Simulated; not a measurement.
# The (001) face of hcp Hf (6-atom slab): surface electronic structure, part 3 of 3

Wanted: the bands by layer, the work function or ionisation potential, and valence spectra of the (001) face of hcp Hf (6-atom slab). Spin–orbit coupling is left out of the bands unless a step names it.

DFT, PBEsol, plane-wave PAW, scalar-relativistic; PAW set soft_1.

So far, work function, upper face (eV): step 3 (relaxing the atoms) 4.41; step 4 (bands by layer) 4.41.

**5. Z+1 stand-in on atom 1**

System of this step: Hf23Ta. The cell holds 24 atoms: 1 Ta and 23 Hf. Its edges and angles: a = 6.393 Å, b = 6.393 Å, c = 26.645 Å, α = 90.0°, β = 90.0°, γ = 120.0°. It derives from Hf. Regions: L1, 4 atoms (1 Ta and 3 Hf); L2, 4 atoms (4 Hf); L3, 4 atoms (4 Hf); mid, 4 atoms (4 Hf); rest, 8 atoms (8 Hf). Vacuum lies along c.

An atom with a screened core hole acts much like the next element, so total energies with that element on different sites give core-level shifts. The cell is repeated 2×2×1 to part the stand-in from its images.

Input file input.yaml:

```yaml
crystal:
  lattice:
    - [6.3934, 0.0, 0.0]
    - [-3.1967, 5.5368468166, 0.0]
    - [0.0, 0.0, 26.6445]
  atoms:
    - { symbol: Ta, position: [0.1666666667, 0.3333333333, 0.7301522908] }
    - { symbol: Hf, position: [0.1666666667, 0.8333333333, 0.7301522908] }
    - { symbol: Hf, position: [0.6666666667, 0.3333333333, 0.7301522908] }
    - { symbol: Hf, position: [0.6666666667, 0.8333333333, 0.7301522908] }
    - { symbol: Hf, position: [0.3333333333, 0.1666666667, 0.6427690942] }
    - { symbol: Hf, position: [0.3333333333, 0.6666666667, 0.6427690942] }
    - { symbol: Hf, position: [0.8333333333, 0.1666666667, 0.6427690942] }
    - { symbol: Hf, position: [0.8333333333, 0.6666666667, 0.6427690942] }
    - { symbol: Hf, position: [0.1666666667, 0.3333333333, 0.547456323] }
    - { symbol: Hf, position: [0.1666666667, 0.8333333333, 0.547456323] }
    - { symbol: Hf, position: [0.6666666667, 0.3333333333, 0.547456323] }
    - { symbol: Hf, position: [0.6666666667, 0.8333333333, 0.547456323] }
    - { symbol: Hf, position: [0.3333333333, 0.1666666667, 0.452543677] }
    - { symbol: Hf, position: [0.3333333333, 0.6666666667, 0.452543677] }
    - { symbol: Hf, position: [0.8333333333, 0.1666666667, 0.452543677] }
    - { symbol: Hf, position: [0.8333333333, 0.6666666667, 0.452543677] }
    - { symbol: Hf, position: [0.1666666667, 0.3333333333, 0.3572309058] }
    - { symbol: Hf, position: [0.1666666667, 0.8333333333, 0.3572309058] }
    - { symbol: Hf, position: [0.6666666667, 0.3333333333, 0.3572309058] }
    - { symbol: Hf, position: [0.6666666667, 0.8333333333, 0.3572309058] }
    - { symbol: Hf, position: [0.3333333333, 0.1666666667, 0.2698477092] }
    - { symbol: Hf, position: [0.3333333333, 0.6666666667, 0.2698477092] }
    - { symbol: Hf, position: [0.8333333333, 0.1666666667, 0.2698477092] }
    - { symbol: Hf, position: [0.8333333333, 0.6666666667, 0.2698477092] }
kpoints:
  mp_grid: { grid: [6, 6, 1] }
scf:
  occupations: { method: fermi_dirac, width: 0.05 }
  n_extra_bands: 10
hamiltonian:
  xc: pbesol
  pseudopotentials: { kind: paw, paw: { folder: soft_1 }, xc_functional: pbe }
output:
  forces: true
  write_potential: true
  volumetric_format: []
efield:
  axis: 3
  dipole_correction: true
```

On the command line:

```console
> dft run input.yaml --threads 4 --pin off --max-ram 14336MiB --backend cpu --events-out ev --progress --plain --runs-dir out
```

Numbers of over 12 decimals in the logs are rounded to 6 here.

Output:

```text
[...]
Crystal: 24 atoms, lattice volume = 943.196 Å³
Basis set: ecut = 420 eV, 18497 PW (Γ), exchange–correlation on 90×90×360 points (8 copies of the dense FFT grid, shifted against one another)
Bands: 316, of which v1, the nominal top of the filled ones, is band 306 counted from 1 (305 counted from 0)
Symmetry: 6 space group operations
[...]
k-points: 7 of 36 (time reversal used)
[...]
SCF iter   1: F=—  HF=-368582.313074 eV  |F-HF|=—  |Δ(HF+E_count)|=         —  Δρ=3.67e-2  dr2=2.22e2  ethr=3.10e-3  p=-0.000 e·Å  D=-1.55e-7 V/Å  ΔV_dip=0.00 eV  dr2_dipole=9.64e-1  V_vac-E_F(+/−)=6.95/6.95 eV  ⟨swp⟩=6.0  Hψ=7335  notcnv=0
efield: sawtooth ramp at fractional position 0.9500 (placed from the atoms, in the widest stretch of the axis that holds none; the zero of the levels goes with the place), width 0.1000; the density the first Hamiltonian is built on has a dipole p = -0.000 e·Å; the dipole correction subtracts the counter field D = -1.55e-7 V/Å, which shifts the + side's vacuum level by +0.00 eV against the − side's; the planar-averaged density in the ramp window peaks in size at 1.4e-5 e/Å³
[...]
SCF iter   2: F=—  HF=-368575.706574 eV  |F-HF|=—  |Δ(HF+E_count)|=    6.61e0  Δρ=2.87e-2  dr2=1.11e2  ethr=3.10e-3  p=-0.080 e·Å  D=-1.54e-2 V/Å  ΔV_dip=0.41 eV  dr2_dipole=1.74e0  V_vac-E_F(+/−)=3.58/3.16 eV  ⟨swp⟩=3.0  Hψ=5000  notcnv=0
[...]
SCF iter  12: F=-368570.601557 eV  HF=-368570.601557 eV  |F-HF|=8.78e-8  |Δ(HF+E_count)|=   2.17e-7  Δρ=1.46e-6  dr2=9.79e-8  ethr=1.00e-12  p=-0.008 e·Å  D=-1.61e-3 V/Å  ΔV_dip=0.04 eV  dr2_dipole=2.23e-8  V_vac-E_F(+/−)=4.46/4.41 eV  ⟨swp⟩=23.9  Hψ=67538  notcnv=2
[...]
WARN: efield: at this solve's end the planar-averaged density reaches 2.35e-5 e/Å³ inside the ramp window [0.9125, 0.0875] (bound 1e-5 e/Å³); the window's nearer edge stands 4.86 Å from this solve's nearest atom along the axis. Its work functions, free energy, forces, stress, dipole, levels and responses can be off, and this figure does not tell by how much. A short vacuum, a low `basis.ecutwfc` or `basis.ecutrho_ratio` and negative occupations (`scf.occupations.method`) can put density there. See the manual's quickstart, § The vacuum guard
SCF 1 converged in 12 iterations: F = -368570.601557 eV  dr2 = 9.79e-8
[...]
SCF converged after 12 iterations
Free energy (F): -368570.601557 eV
[...]
Internal energy: -368570.393058 eV  (E = F + TS)
E sigma→0 (E₀):  -368570.497307 eV
Entropy (-TS):   -0.208499 eV (-8.687 meV/atom)
Fermi energy:    8.327678 eV
Dipole field:    D = -0.001516 V/Å  (p = -0.007904 e·Å, saw-weighted, corrected)
Work function:   Φ+ = 4.4548 eV   Φ− = 4.4143 eV
Levels:          The Fermi level and band energies are counted from a zero that moves with the ramp; work functions are not
Vacuum region:   at the solve's end the planar-averaged density reaches 2.35e-5 e/Å³ inside the ramp window [0.9125, 0.0875] (bound 1e-5 e/Å³)
[...]
--- Forces (eV/Å), atoms counted from 1 ---
  atom   1  Ta    -0.00000000    -0.00000000    -1.33016338
  atom   2  Hf    -0.03428691    -0.01979556     0.17478365
  atom   3  Hf    -0.00000000     0.03959111     0.17478365
  atom   4  Hf     0.03428691    -0.01979556     0.17478365
  atom   5  Hf    -0.31614253     0.18252497     0.29366827
  atom   6  Hf     0.00000000    -0.36504995     0.29366827
  atom   7  Hf     0.31614253     0.18252497     0.29366827
  atom   8  Hf     0.00000000     0.00000000    -0.12253118
  atom   9  Hf    -0.00000000    -0.00000000    -0.31363714
  atom  10  Hf     0.00416268     0.00240333    -0.27698054
  atom  11  Hf    -0.00000000    -0.00480665    -0.27698054
  atom  12  Hf    -0.00416268     0.00240333    -0.27698054
  atom  13  Hf    -0.00708627     0.00409126     0.29968735
  atom  14  Hf     0.00000000    -0.00818252     0.29968735
  atom  15  Hf     0.00708627     0.00409126     0.29968735
  atom  16  Hf     0.00000000     0.00000000     0.31178903
  atom  17  Hf    -0.00000000    -0.00000000     0.01334840
  atom  18  Hf     0.00053390     0.00030825    -0.00410515
  atom  19  Hf     0.00000000    -0.00061650    -0.00410515
  atom  20  Hf    -0.00053390     0.00030825    -0.00410515
  atom  21  Hf    -0.00153649     0.00088709    -0.00555813
  atom  22  Hf     0.00000000    -0.00177419    -0.00555813
  atom  23  Hf     0.00153649     0.00088709    -0.00555813
  atom  24  Hf     0.00000000     0.00000000    -0.00355722
  max |Σ_I F_I| component: 2.65e-4 eV/Å
--- Band table (eV; the first three rows and the last of 7) ---
  k-point 0: bands = [... 302 lower, 8.7602, 8.7602, 8.7744, 8.7800, 9.1344, 9.1344, 9.1504, 9.1504, ... 6 higher]
  k-point 1: bands = [... 302 lower, 8.6151, 8.6244, 8.6288, 8.6503, 8.7906, 8.9600, 8.9907, 9.0372, ... 6 higher]
  k-point 2: bands = [... 302 lower, 8.1823, 8.1990, 8.2204, 8.2888, 8.4113, 8.5162, 8.5452, 8.5661, ... 6 higher]
  k-point 6: bands = [... 302 lower, 7.6823, 7.7969, 7.9183, 7.9199, 7.9715, 8.2046, 8.2651, 8.4084, ... 6 higher]
```

It took 7.7 min on 4 threads of Intel Xeon at 2.70GHz, shared host; peak memory 6.2 GiB; 19 min of CPU time.

Numbers from this step:

- free energy: -368570.6016 eV
- energy at zero smearing: -368570.4973 eV
- smearing term TS: 0.2085 eV
- Fermi energy: 8.328 eV
- symmetry operations: 6

**6. Z+1 stand-in on atom 5**

System of this step: Hf23Ta. The cell holds 24 atoms: 23 Hf and 1 Ta. Its edges and angles: a = 6.393 Å, b = 6.393 Å, c = 26.645 Å, α = 90.0°, β = 90.0°, γ = 120.0°. It derives from Hf. Regions: L1, 4 atoms (4 Hf); L2, 4 atoms (1 Ta and 3 Hf); L3, 4 atoms (4 Hf); mid, 4 atoms (4 Hf); rest, 8 atoms (8 Hf). Vacuum lies along c.

The same swap on atom 5.

Edit input.yaml of step 5 so:

```diff
@@ -6,3 +6,3 @@
   atoms:
-    - { symbol: Ta, position: [0.1666666667, 0.3333333333, 0.7301522908] }
+    - { symbol: Hf, position: [0.1666666667, 0.3333333333, 0.7301522908] }
     - { symbol: Hf, position: [0.1666666667, 0.8333333333, 0.7301522908] }
@@ -10,3 +10,3 @@
     - { symbol: Hf, position: [0.6666666667, 0.8333333333, 0.7301522908] }
-    - { symbol: Hf, position: [0.3333333333, 0.1666666667, 0.6427690942] }
+    - { symbol: Ta, position: [0.3333333333, 0.1666666667, 0.6427690942] }
     - { symbol: Hf, position: [0.3333333333, 0.6666666667, 0.6427690942] }
```

Output:

```text
[...]
Crystal: 24 atoms, lattice volume = 943.196 Å³
Basis set: ecut = 420 eV, 18497 PW (Γ), exchange–correlation on 90×90×360 points (8 copies of the dense FFT grid, shifted against one another)
Bands: 316, of which v1, the nominal top of the filled ones, is band 306 counted from 1 (305 counted from 0)
Symmetry: 6 space group operations
[...]
k-point 0: bands = [... 302 lower, 8.7969, 8.8029, 8.8029, 8.8046, 9.0745, 9.0745, 9.1266, 9.1266, ... 6 higher]
  k-point 1: bands = [... 302 lower, 8.6514, 8.6535, 8.6595, 8.6681, 8.8105, 8.9047, 8.9987, 9.0112, ... 6 higher]
  k-point 2: bands = [... 302 lower, 8.2119, 8.2239, 8.2617, 8.3183, 8.4170, 8.5352, 8.5756, 8.5966, ... 6 higher]
  k-point 6: bands = [... 302 lower, 7.8030, 7.8036, 7.9728, 7.9782, 7.9855, 8.2612, 8.2666, 8.4574, ... 6 higher]
[key lines of the parts left out:]
SCF converged after 13 iterations
Free energy (F): -368570.908382 eV
Fermi energy:    8.359941 eV
Dipole field:    D = 0.002295 V/Å  (p = 0.011965 e·Å, saw-weighted, corrected)
Work function:   Φ+ = 4.3530 eV   Φ− = 4.4141 eV
```

Elapsed: 4.4 min, on 4 threads; peak memory 6.2 GiB; 14 min of CPU time.

Numbers from this step:

* free energy: -368570.9084 eV
* energy at zero smearing: -368570.8031 eV
* smearing term TS: 0.2106 eV
* Fermi energy: 8.360 eV

**7. Z+1 stand-in on atom 9**

System of this step: Hf23Ta. The cell holds 24 atoms: 23 Hf and 1 Ta. Its edges and angles: a = 6.393 Å, b = 6.393 Å, c = 26.645 Å, α = 90.0°, β = 90.0°, γ = 120.0°. It derives from Hf. Regions: L1, 4 atoms (4 Hf); L2, 4 atoms (4 Hf); L3, 4 atoms (1 Ta and 3 Hf); mid, 4 atoms (4 Hf); rest, 8 atoms (8 Hf). Vacuum lies along c.

The same swap on atom 9.

Edit input.yaml of step 6 so:

```diff
@@ -10,3 +10,3 @@
     - { symbol: Hf, position: [0.6666666667, 0.8333333333, 0.7301522908] }
-    - { symbol: Ta, position: [0.3333333333, 0.1666666667, 0.6427690942] }
+    - { symbol: Hf, position: [0.3333333333, 0.1666666667, 0.6427690942] }
     - { symbol: Hf, position: [0.3333333333, 0.6666666667, 0.6427690942] }
@@ -14,3 +14,3 @@
     - { symbol: Hf, position: [0.8333333333, 0.6666666667, 0.6427690942] }
-    - { symbol: Hf, position: [0.1666666667, 0.3333333333, 0.547456323] }
+    - { symbol: Ta, position: [0.1666666667, 0.3333333333, 0.547456323] }
     - { symbol: Hf, position: [0.1666666667, 0.8333333333, 0.547456323] }
```

Output:

```text
[...]
Crystal: 24 atoms, lattice volume = 943.196 Å³
Basis set: ecut = 420 eV, 18497 PW (Γ), exchange–correlation on 90×90×360 points (8 copies of the dense FFT grid, shifted against one another)
Bands: 316, of which v1, the nominal top of the filled ones, is band 306 counted from 1 (305 counted from 0)
Symmetry: 6 space group operations
[...]
k-point 0: bands = [... 302 lower, 8.7667, 8.7982, 8.7982, 8.8072, 9.0743, 9.0743, 9.1760, 9.1760, ... 6 higher]
  k-point 1: bands = [... 302 lower, 8.6158, 8.6434, 8.6468, 8.6519, 8.8191, 8.9075, 8.9394, 8.9651, ... 6 higher]
  k-point 2: bands = [... 302 lower, 8.1906, 8.2167, 8.2732, 8.3051, 8.3731, 8.4797, 8.5608, 8.5725, ... 6 higher]
  k-point 6: bands = [... 302 lower, 7.8049, 7.8101, 7.9459, 7.9722, 7.9829, 8.2060, 8.2729, 8.4252, ... 6 higher]
[key lines of the parts left out:]
SCF converged after 13 iterations
Free energy (F): -368570.738588 eV
Fermi energy:    8.346498 eV
Dipole field:    D = 0.000031 V/Å  (p = 0.000162 e·Å, saw-weighted, corrected)
Work function:   Φ+ = 4.4028 eV   Φ− = 4.4036 eV
```

The job ended after 3.8 min (4 threads; peak memory 6.2 GiB).

This step gave:

* free energy: -368570.7386 eV
* energy at zero smearing: -368570.6235 eV
* smearing term TS: 0.2302 eV
* Fermi energy: 8.346 eV

**8. Z+1 stand-in on atom 13**

System of this step: Hf23Ta. The cell holds 24 atoms: 23 Hf and 1 Ta. Cell: a = 6.393 Å, b = 6.393 Å, c = 26.645 Å, α = 90.0°, β = 90.0°, γ = 120.0°. It derives from Hf. Regions: L1, 4 atoms (4 Hf); L2, 4 atoms (4 Hf); L3, 4 atoms (4 Hf); mid, 4 atoms (1 Ta and 3 Hf); rest, 8 atoms (8 Hf). Vacuum lies along c.

The same swap on atom 13.

Edit input.yaml of step 7 so:

```diff
@@ -14,3 +14,3 @@
     - { symbol: Hf, position: [0.8333333333, 0.6666666667, 0.6427690942] }
-    - { symbol: Ta, position: [0.1666666667, 0.3333333333, 0.547456323] }
+    - { symbol: Hf, position: [0.1666666667, 0.3333333333, 0.547456323] }
     - { symbol: Hf, position: [0.1666666667, 0.8333333333, 0.547456323] }
@@ -18,3 +18,3 @@
     - { symbol: Hf, position: [0.6666666667, 0.8333333333, 0.547456323] }
-    - { symbol: Hf, position: [0.3333333333, 0.1666666667, 0.452543677] }
+    - { symbol: Ta, position: [0.3333333333, 0.1666666667, 0.452543677] }
     - { symbol: Hf, position: [0.3333333333, 0.6666666667, 0.452543677] }
```

Output:

```text
[...]
Crystal: 24 atoms, lattice volume = 943.196 Å³
Basis set: ecut = 420 eV, 18497 PW (Γ), exchange–correlation on 90×90×360 points (8 copies of the dense FFT grid, shifted against one another)
Bands: 316, of which v1, the nominal top of the filled ones, is band 306 counted from 1 (305 counted from 0)
Symmetry: 6 space group operations
[...]
k-point 0: bands = [... 302 lower, 8.7667, 8.7982, 8.7982, 8.8072, 9.0743, 9.0743, 9.1760, 9.1760, ... 6 higher]
  k-point 1: bands = [... 302 lower, 8.6158, 8.6434, 8.6468, 8.6519, 8.8191, 8.9075, 8.9394, 8.9651, ... 6 higher]
  k-point 2: bands = [... 302 lower, 8.1906, 8.2167, 8.2732, 8.3051, 8.3731, 8.4797, 8.5608, 8.5725, ... 6 higher]
  k-point 6: bands = [... 302 lower, 7.8049, 7.8101, 7.9459, 7.9722, 7.9829, 8.2060, 8.2729, 8.4252, ... 6 higher]
[key lines of the parts left out:]
SCF converged after 13 iterations
Free energy (F): -368570.738588 eV
Fermi energy:    8.346497 eV
Dipole field:    D = -0.000032 V/Å  (p = -0.000167 e·Å, saw-weighted, corrected)
Work function:   Φ+ = 4.4037 eV   Φ− = 4.4028 eV
```

Run time: 5 min. Hardware: 4 threads; peak memory 6.2 GiB; 16 min of CPU time.

**9. Shifts from the Z+1 runs**

An atom with a screened core hole acts like the next element, so the difference of two such total energies is the shift between the two sites; positive is more bound. Shifts count from the last listed atom of each element.

| atom | region | replaced by | shell meant | free energy (eV) | shift (eV) |
| --- | --- | --- | --- | --- | --- |
| Hf1 | layer 1 | Ta | 4f | -368570.602 | +0.14 |
| Hf5 | layer 2 | Ta | 4f | -368570.908 | -0.17 |
| Hf9 | layer 3 | Ta | 4f | -368570.739 | -0.00 |
| Hf13 | middle | Ta | 4f | -368570.739 | +0.00 |

The stand-in's nearest image is 6.4 Å away. The method gives no absolute levels and the same shift for every shell of an atom. Sites with equal energies can be equivalent by symmetry.

**10. Results**

```
work function                                                                 : 4.41 eV
states held at the top                                                        : 0.20 eV at K (49 % on each face); 0.21 eV at K (49 % on each face); -1.14 eV at K (49 % on each face)
Hf 5d centre of the filled part above −10 eV, from the plotted curve, layer 1 : -1.45 eV
Hf 5d centre of the filled part above −10 eV, from the plotted curve, layer 3 : -1.72 eV
Hf 5d centre of the filled part above −10 eV, from the plotted curve, middle  : -1.72 eV
Hf core shifts among the listed atoms, from the last listed one               : -0.17 to +0.14 eV
```

What this shows: The Fermi level of the (001) face of hcp Hf (6-atom slab) lies 4.41 eV below the vacuum. 3 levels of weight over 0.3 between −3.0 and 1.3 eV at the labelled points keep to the outer layers (over 36 % in the top region, under 6 % in the middle), as surface states do (in so thin a slab a quantum-well level with a node in the middle can look the same); of these the nearest to the zero is at 0.20 eV (K), an empty state that only inverse or two-photon photoemission would see. Core shifts by the Z+1 route: Hf -0.17 to +0.14 eV. Among the sites run, the most bound Hf 4f level is that of Hf1 (layer 1), bonded to 9 Hf; the least bound, 0.31 eV shallower, that of Hf5 (layer 2), bonded to 12 Hf. At 21.2 eV the valence spectrum has its highest listed peaks within 10.2 eV at 1.1 eV (Hf 5d) and 2.4 eV (Hf 5d). At 1486.7 eV the valence spectrum has its highest listed peak within 13 eV at 11.8 eV (Hf 4f). The shell named is the one with most of the intensity, cross sections included, not always the one with most states there. Semilocal functionals put filled localised shells such as Hf 4f too near the top of the filled states. The window's lower edge cuts through the Hf 5p line, so its counts, centres and shares of the area are artefacts of the cut. Small or evenly spaced maxima in the DOS and spectra can be ripples of the k-mesh or the slab's few quantum-well levels. Spin–orbit coupling is left out, which matters for the heavy atoms here. The slab's own atoms span 12.3 Å, so bulk bands appear as a few quantum-well levels, and states of the two faces can mix. The program warns of density or levels in the vacuum in some of these runs, so vacuum levels and energy differences can be a little off.

[Logs are printed without paths, hosts, clocks, repeated set-up lines and the standing remarks that a program may print on its own settings, such as how far it seeks lower states.]

[Hosts, paths, dates, database ids (printed as entryN), source tags and the programs' standing remarks are cut or masked in the printed files.]

[Maps of the electrostatic potential energy from the program leave out the sawtooth potential of an applied field or a dipole correction, so their vacuum need not be flat; work functions include it.]
